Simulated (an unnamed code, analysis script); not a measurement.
# Magnetic pressure and spontaneous volume magnetostriction of ferromagnetic FePt (P4/mmm)

Tetragonal, chemically ordered FePt is a material for magnetic recording at high density, in some designs with the medium heated close to its Curie temperature while a bit is written. Anyone concerned with strain in such a film may ask how hard the magnetic order pushes on the lattice, and how much volume it accounts for. The first attempt below contains an error; it is left standing until a check exposes it, and is then corrected.

## From two energy curves to a volume change

At zero temperature the pressure on either branch, spin-polarised or unpolarised, is $P=-dE/dV$. The magnetic pressure is the difference at equal volume:

$$P_{mag}=P_{pol}-P_{unpol}=-\frac{d(E_{pol}-E_{unpol})}{dV}$$

Stoner's picture gives its sign. Polarisation moves electrons from bonding to antibonding states, at a kinetic cost $\alpha W m^2$, where $W$ is the bandwidth, $m$ the moment and $\alpha$ a constant set by the shape of the band. The total energy is stationary in $m$, so only the explicit dependence on volume contributes. If the exchange term is taken as independent of volume,

$$P_{mag}=-\alpha m^2\frac{dW}{dV}=C\,m^2$$

Expansion narrows the band, so $dW/dV<0$ and the pressure is outward.

The polarised crystal is in equilibrium at the volume $V_{pol}$ where $P_{unpol}+P_{mag}=0$. Near its own equilibrium volume $V_0$ the unpolarised state obeys $P_{unpol}\approx-B_{unpol}(V-V_0)/V_0$, hence

$$\omega=\frac{V_{pol}-V_0}{V_0}\approx\frac{P_{mag}}{B_{unpol}}$$

Here $P_{mag}$ belongs strictly at $V_{pol}$. Linearising the polarised branch instead gives $\omega\approx P_{mag}/B_{pol}$, with $P_{mag}$ taken at $V_0$. A single value is used for both, which treats the magnetic pressure as constant over the expansion.

## The computed energies

The energies come from density-functional calculations with the PBE functional. The starting structure was taken from the Crystallography Open Database; this measured cell was scaled evenly, with its shape held.

| quantity | symbol | value | unit | origin |
| --- | --- | --- | --- | --- |

Constants: 160.22 GPa per eV/Å³.

Energies per atom (common zero), pressure of the unpolarised state and local moment at three volumes (computed: unnamed code, PBE, k mesh 16×16×12, smearing 0.05 eV, collinear, cell scaled evenly):

| point | V (Å³/atom) | E polarised (meV) | E unpolarised (meV) | P unpolarised (GPa) | moment of Fe0 (μB) |
| --- | --- | --- | --- | --- | --- |
| 1 | 12.83 | 73.62 | 334.9 | 4.073 | 2.803 |
| 2 | 13.80 | 0 | 365.7 | −13.00 | 2.954 |
| 3 | 14.76 | 19.60 | 479.0 | −23.77 | 3.079 |

## First attempt

Polarisation changes the energy by $73.62-334.9=-261.3$ at point 1 and by $0-365.7=-365.7$ at point 2. The change between the points is $-104.4$, over a volume step of $0.9700$ Å³. The slope, with its sign reversed, is $107.6$, and conversion to pressure gives

$$P_{mag}=107.6\times160.22=17200\ \text{GPa}$$

The volume change also needs the unpolarised equilibrium volume, found by linear interpolation of the pressure to zero:

$$V_0=12.83+0.9700\times\frac{4.073}{17.07}=13.06\ \text{Å}^3\text{/atom}$$

The modulus follows from the same two pressures:

$$B_{unpol}=13.06\times\frac{4.073-(-13.00)}{13.80-12.83}=230\ \text{GPa}$$

## The alarm and the repair

The magnetic pressure exceeds the bulk modulus more than seventyfold. Taken literally, magnetism would enlarge the crystal by more than seventy times its own volume. The modulus is of the usual size for a stiff metal, so the suspicion falls on $P_{mag}$.

The fault is in the unit. The tabulated energies are in meV, so the slope is $107.6$ meV/Å³, whereas the factor $160.22$ converts eV/Å³. A factor of $10^{-3}$ was missing:

$$P_{mag}=107.6\times10^{-3}\times160.22=17.2\ \text{GPa}$$

The volume and modulus just found used pressures already in GPa and stand unchanged.

## The volume change

With the unpolarised modulus,

$$\omega_1=\frac{17.2}{230}\times100=7.48\ \%$$

The polarised modulus is $V\,d^2E/dV^2$ at the middle volume. The difference of the slopes on either side is

$$\frac{19.60-0}{14.76-13.80}-\frac{0-73.62}{13.80-12.83}=96.31\ \text{meV/Å}^3$$

Dividing by half the distance between the outer points gives the second derivative, so that

$$B_{pol}=13.80\times\frac{2\times96.31}{1.930}\times10^{-3}\times160.22=221\ \text{GPa}$$

$$\omega_2=\frac{17.2}{221}\times100=7.78\ \%$$

The magnetovolume coupling uses the mean iron moment of the two points:

$$C=\frac{17.2}{[(2.803+2.954)/2]^2}=2.08\ \text{GPa}/\mu_B^2$$

It leaves out the smaller moment induced on platinum.

The two moduli should not be read as a magnetic softening, because they belong to different volumes. At equal volume the definitions give $B_{pol}-B_{unpol}=-V\,dP_{mag}/dV$. The energy gained by polarisation grows by about 104 meV over the first volume step and by only about 94 meV over the second, nearly equal one. $P_{mag}$ therefore falls on expansion, although the moment grows, and at equal volume the polarised state is the stiffer.

| step | symbol | value | unit |
| --- | --- | --- | --- |
| magnetic pressure between points 1 and 2 | $P_{mag}$ | 17.2 | GPa |
| equilibrium volume of the unpolarised state, linear interpolation of its pressure | $V_0$ | 13.06 | Å³/atom |
| bulk modulus of the unpolarised state between points 1 and 2 | $B_{unpol}$ | 230 | GPa |
| bulk modulus of the polarised state at the middle volume, from the curvature | $B_{pol}$ | 221 | GPa |
| volume change with the unpolarised modulus | $\omega_1$ | 7.48 | % |
| volume change with the polarised modulus | $\omega_2$ | 7.78 | % |
| magnetovolume coupling, P_mag over the square of the local moment | $C$ | 2.08 | GPa/μB² |

## Against the full calculation

| quantity | by hand | reference | unit | hand value less reference |
| --- | --- | --- | --- | --- |
| magnetic pressure between points 1 and 2 | 17.2 | 17.3 (a) | GPa | −0.10 (−0.6 %) |
| volume change, unpolarised modulus | 7.48 | 7.69 (b) | % | −0.21 (−2.7 %) |
| volume change, polarised modulus | 7.78 | 7.69 (b) | % | +0.090 (+1.2 %) |

(a) Full calculation: unnamed code, PBE, k mesh 16×16×12, smearing 0.05 eV, difference of the stress-tensor pressures of the two states, mean of points 1 and 2.

(b) Full calculation: unnamed code, PBE, k mesh 16×16×12, smearing 0.05 eV, zero crossings of the stress-tensor pressures of both states, quadratic fits through neighbouring volumes.

The reference values are computed too, from stress-tensor pressures at the same PBE level. The magnetic pressures agree within the rounding of the volumes. This shows that energies and stresses are consistent; it does not test PBE against nature.

The small miss of $\omega_1$ hides two larger errors that nearly cancel, as the table allows one to argue:

- **Modulus.** The unpolarised pressure drops by 17 GPa over the first step and by 11 GPa over the second, so the lattice softens quickly. The true expansion runs from $V_0$ to a little beyond point 2, and its middle lies about a quarter of a step above that of the interval used. The appropriate modulus is lower by about a tenth, which raises $\omega$ by about as much.
- **Magnetic pressure.** It should be taken at $V_{pol}$, about three quarters of a step higher, where it is smaller by roughly 7 %. This lowers $\omega$.

The net correction is upward by a few per cent, as the reference requires. The still smaller miss of $\omega_2$ does not make it the better estimate, since a second derivative from three volumes several per cent apart is no more certain than that.

## What the number means, and what limits it

At this level of theory, ferromagnetic order pushes on the FePt lattice with about 17 GPa and accounts for a volume some 7.5 to 8 % larger than that of the unpolarised state. A heated film will not shrink by that amount. Above the ordering temperature local moments usually survive in disordered directions and keep most of their pressure, so the measured magnetostriction is much smaller. The fixed cell shape also excludes any magnetic change of the axial ratio.

Within the linear model the limiting input is the bulk modulus, because it changes so much over the expansion itself. The result scales as $\omega\propto P_{mag}/B$: a modulus lower by a tenth raises $\omega$ by about 0.8 percentage points, and an error in $P_{mag}$ passes through in direct proportion.

Measured cost of this study's runs, whether or not they are used above (unnamed code, SCF, FePt, 2 atoms, k-mesh 16×16×12, cutoff 1224.5 eV), all on 1 thread of Arm Neoverse V2, shared host:

| level | runs | wall time |
| --- | --- | --- |
| PBE, spin-polarised | 16 | 80 s to 2.4 min each |
| PBE | 8 | 28 to 69 s each |
